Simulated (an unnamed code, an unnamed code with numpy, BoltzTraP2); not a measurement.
# LiF: band edges, effective masses and transport, part 3 of 3

How do electrons and holes move in LiF? Find the band edges, their curvature and the transport coefficients against doping.

unnamed code; DFT LDA, scalar-relativistic, plane waves, PAW.

So far, gap on the ground-state mesh (eV): step 2 (a first look on a coarse mesh) 7.60; step 3 (relaxation) 7.84; step 4 (tighter thresholds) 7.84; step 6 (curvature at the band edges) 7.84. Also hole density-of-states mass at 300 K (m_e): step 7 (Boltzmann transport at constant relaxation time) 3.77.

### Step 8. BoltzTraP2

A public code on the same bands checks the own sums.

This step: DFT LDA, scalar-relativistic, plane waves, PAW; rigid bands, constant relaxation time (BoltzTraP2 26.3.1).

Launch:

```console
btp2 -vv -n 2 interpolate -m 3 -e -0.21 -E 0.21 boltztrap.boltztrap
btp2 -vv -n 2 integrate interpolation.bt2 200:900:200
```

It took 5.8 s on 2 threads of Arm Neoverse V2, shared host; peak memory 0.34 GiB; 6.2 s of CPU time.

Resolved: 1.6 or more steps of the interpolation mesh to the thermal or Fermi wavevector, and some 400 points in the thermal shell; interpolated between the rows of .condtens and .halltens to the stated doping; y agrees with x. Transport, by row, the first 40 of 48 rows:

```
T (K)  doping (cm^-3, + holes)  mu - E_VBM (eV)  S x (uV/K)  S z (uV/K)  sigma/tau x (1/(Ω m s))  sigma/tau z (1/(Ω m s))  kappa_e/tau x (W/(m K s))  kappa_e/tau z (W/(m K s))  R_H xyz, B along z (cm³/C)  resolved by the mesh
  200                 -1.00e21            8.228       -15.5         -11                  2.54e19                  2.65e19                    1.56e14                    1.49e14                    -0.00699                    no
  200                 -3.00e20            8.017       -34.8       -41.7                  8.83e18                  9.17e18                    4.47e13                    4.75e13                     -0.0214                    no
  200                 -1.00e20            7.921       -72.9       -77.1                  3.17e18                  3.27e18                    1.34e13                    1.55e13                     -0.0612                    no
  200                 -3.00e19            7.869      -148.1      -159.1                  9.68e17                  9.78e17                    3.87e12                    3.87e12                      -0.202                    no
  200                 -1.00e19             7.84      -231.1      -236.3                  3.29e17                  3.25e17                    1.22e12                    1.32e12                      -0.598                    no
  200                 -1.00e18            7.796        -426      -427.9                  3.30e16                  3.29e16                    1.15e11                    1.26e11                       -5.96                    no
  200                  1.00e18           0.0787       611.6       603.2                  4.27e15                  2.22e16                    1.59e10                    7.69e10                         6.2                   yes
  200                  1.00e19           0.0384       413.7       405.5                  4.28e16                  2.22e17                    1.61e11                    7.73e11                       0.618                   yes
  200                  3.00e19           0.0182       320.3       312.6                  1.29e17                  6.63e17                    4.88e11                    2.33e12                       0.205                   yes
  200                  1.00e20          -0.0067       221.4       215.4                  4.27e17                  2.17e18                    1.68e12                    7.71e12                      0.0614                   yes
  200                  3.00e20          -0.0365       143.3       132.1                  1.24e18                  6.27e18                    5.31e12                    2.30e13                      0.0208                   yes
  200                  1.00e21          -0.0888        82.2          63                  3.93e18                  1.76e19                    1.83e13                    7.02e13                     0.00637                   yes
  400                 -1.00e21            8.227       -35.1         -37                  2.81e19                  2.86e19                    2.75e14                    2.91e14                    -0.00631                   yes
  400                 -3.00e20            8.012       -76.9       -72.7                  9.00e18                  9.44e18                    8.12e13                    8.47e13                     -0.0209                    no
  400                 -1.00e20            7.911      -137.3      -137.8                  3.08e18                  3.30e18                    2.54e13                    2.60e13                     -0.0624                    no
  400                 -3.00e19            7.845      -225.9      -229.6                  9.44e17                  9.91e17                    7.19e12                    7.32e12                      -0.205                   yes
  400                 -1.00e19              7.8      -315.9      -320.4                  3.17e17                  3.30e17                    2.34e12                    2.39e12                      -0.613                   yes
  400                 -1.00e18            7.717      -512.3      -516.9                  3.18e16                  3.30e16                    2.31e11                    2.37e11                       -6.11                   yes
  400                  1.00e18           0.1964       716.1         690                  4.05e15                  1.86e16                    3.48e10                    1.17e11                        6.28                   yes
  400                  1.00e19           0.1167       518.3         492                  4.05e16                  1.86e17                    3.52e11                    1.18e12                       0.628                   yes
  400                  3.00e19           0.0781       424.4       397.9                  1.21e17                  5.55e17                    1.06e12                    3.55e12                       0.209                   yes
  400                  1.00e20            0.034       323.5       296.2                  4.03e17                  1.82e18                    3.57e12                    1.18e13                      0.0629                   yes
  400                  3.00e20          -0.0109       236.5       206.9                  1.20e18                  5.25e18                    1.09e13                    3.55e13                      0.0211                   yes
  400                  1.00e21          -0.0741         156       120.8                  3.87e18                  1.52e19                    3.79e13                    1.17e14                     0.00636                   yes
  600                 -1.00e21            8.223       -53.4       -56.7                  2.83e19                  2.92e19                    3.94e14                    4.14e14                    -0.00626                   yes
  600                 -3.00e20            8.004      -109.2      -105.9                  8.96e18                  9.33e18                    1.14e14                    1.20e14                     -0.0208                   yes
  600                 -1.00e20            7.892      -181.8        -180                  3.05e18                  3.23e18                    3.62e13                    3.72e13                     -0.0624                    no
  600                 -3.00e19             7.81      -276.3      -276.5                  9.26e17                  9.77e17                    1.05e13                    1.07e13                      -0.207                   yes
  600                 -1.00e19            7.747      -368.3      -369.1                  3.10e17                  3.26e17                    3.46e12                    3.51e12                      -0.619                   yes
  600                 -1.00e18            7.625      -565.4      -566.5                  3.11e16                  3.26e16                    3.43e11                    3.48e11                       -6.18                   yes
  600                  1.00e18           0.3327         797       751.9                  3.87e15                  1.50e16                    5.92e10                    1.61e11                        6.47                   yes
  600                  1.00e19           0.2135       599.2       553.8                  3.87e16                  1.50e17                    6.00e11                    1.63e12                       0.647                   yes
  600                  3.00e19           0.1562       505.1       459.6                  1.16e17                  4.49e17                    1.80e12                    4.88e12                       0.216                   yes
  600                  1.00e20           0.0922       403.2       357.3                  3.86e17                  1.48e18                    6.03e12                    1.63e13                      0.0648                   yes
  600                  3.00e20           0.0307       313.7       266.8                  1.15e18                  4.29e18                    1.82e13                    4.88e13                      0.0217                   yes
  600                  1.00e21          -0.0463       226.2       177.2                  3.76e18                  1.28e19                    6.09e13                    1.61e14                     0.00658                   yes
  800                 -1.00e21            8.217       -70.6       -73.7                  2.81e19                  2.92e19                    5.06e14                    5.31e14                    -0.00626                   yes
  800                 -3.00e20             7.99      -136.5      -134.6                  8.89e18                  9.23e18                    1.45e14                    1.54e14                     -0.0208                   yes
  800                 -1.00e20            7.867      -215.7      -213.7                  3.02e18                  3.17e18                    4.66e13                    4.86e13                     -0.0624                   yes
  800                 -3.00e19            7.766      -313.3      -312.1                  9.13e17                  9.60e17                    1.37e13                    1.41e13                      -0.208                   yes
```

Where its mesh resolves the carriers it lies within 1 µV/K of the own sums, in the mean over directions.

### Step 9. Summary of results

| Quantity | Value |
| --- | --- |
| gap | 7.835 eV, direct |
| valence-band maximum | Γ |
| conduction-band minimum | Γ |
| electron masses (mₑ) | 0.847, 0.882, 0.882 |
| hole masses (mₑ) | 0.995, 6.16, 6.2 |
| Seebeck coefficient at 300 K, n-type 1e19 cm⁻³ (x, y, z) | -281, -281, -283 µV/K |
| Seebeck coefficient at 300 K, p-type 1e19 cm⁻³ (x, y, z) | 474, 474, 453 µV/K |

What this shows: LiF has a direct gap of 7.84 eV at this level, from Γ to Γ, with conductivity masses of 0.87 mₑ (from the curvature) for electrons and 2.3 mₑ for holes. The conduction valley is nearly isotropic. At 1e20 cm⁻³ and 300 K the power factor over τ is larger for holes, by a factor of 1.7; equal relaxation times are assumed, which favours heavy bands. BoltzTraP2 and the finer own interpolation differ by 0 µV/K in the median over 11 shared points, 1 at most. Between 1e17 and 1e18 cm⁻³ the Seebeck coefficient of holes falls by 198 µV/K, the (k/e) ln 10 = 198 µV/K a decade of a non-degenerate gas. Holes in wide-gap halides tend to trap themselves and hop, and such crystals are hard to dope, so the p-type rows are formal. Semilocal functionals usually give gaps that are too small, and light masses that are too light along with them. Heavy hole masses rest on level differences of a few meV, which the changing plane-wave count disturbs at this cutoff; they can be off by a quarter.

[Launcher and loader lines and one remark on files are left out of these logs.]

[Logs are printed without paths, hosts, clocks, repeated set-up lines and the standing remarks that a program may print on its own settings, such as how far it seeks lower states.]

[Hosts, paths, dates, database ids (printed as entryN), source tags and the programs' standing remarks are cut or masked in the printed files.]
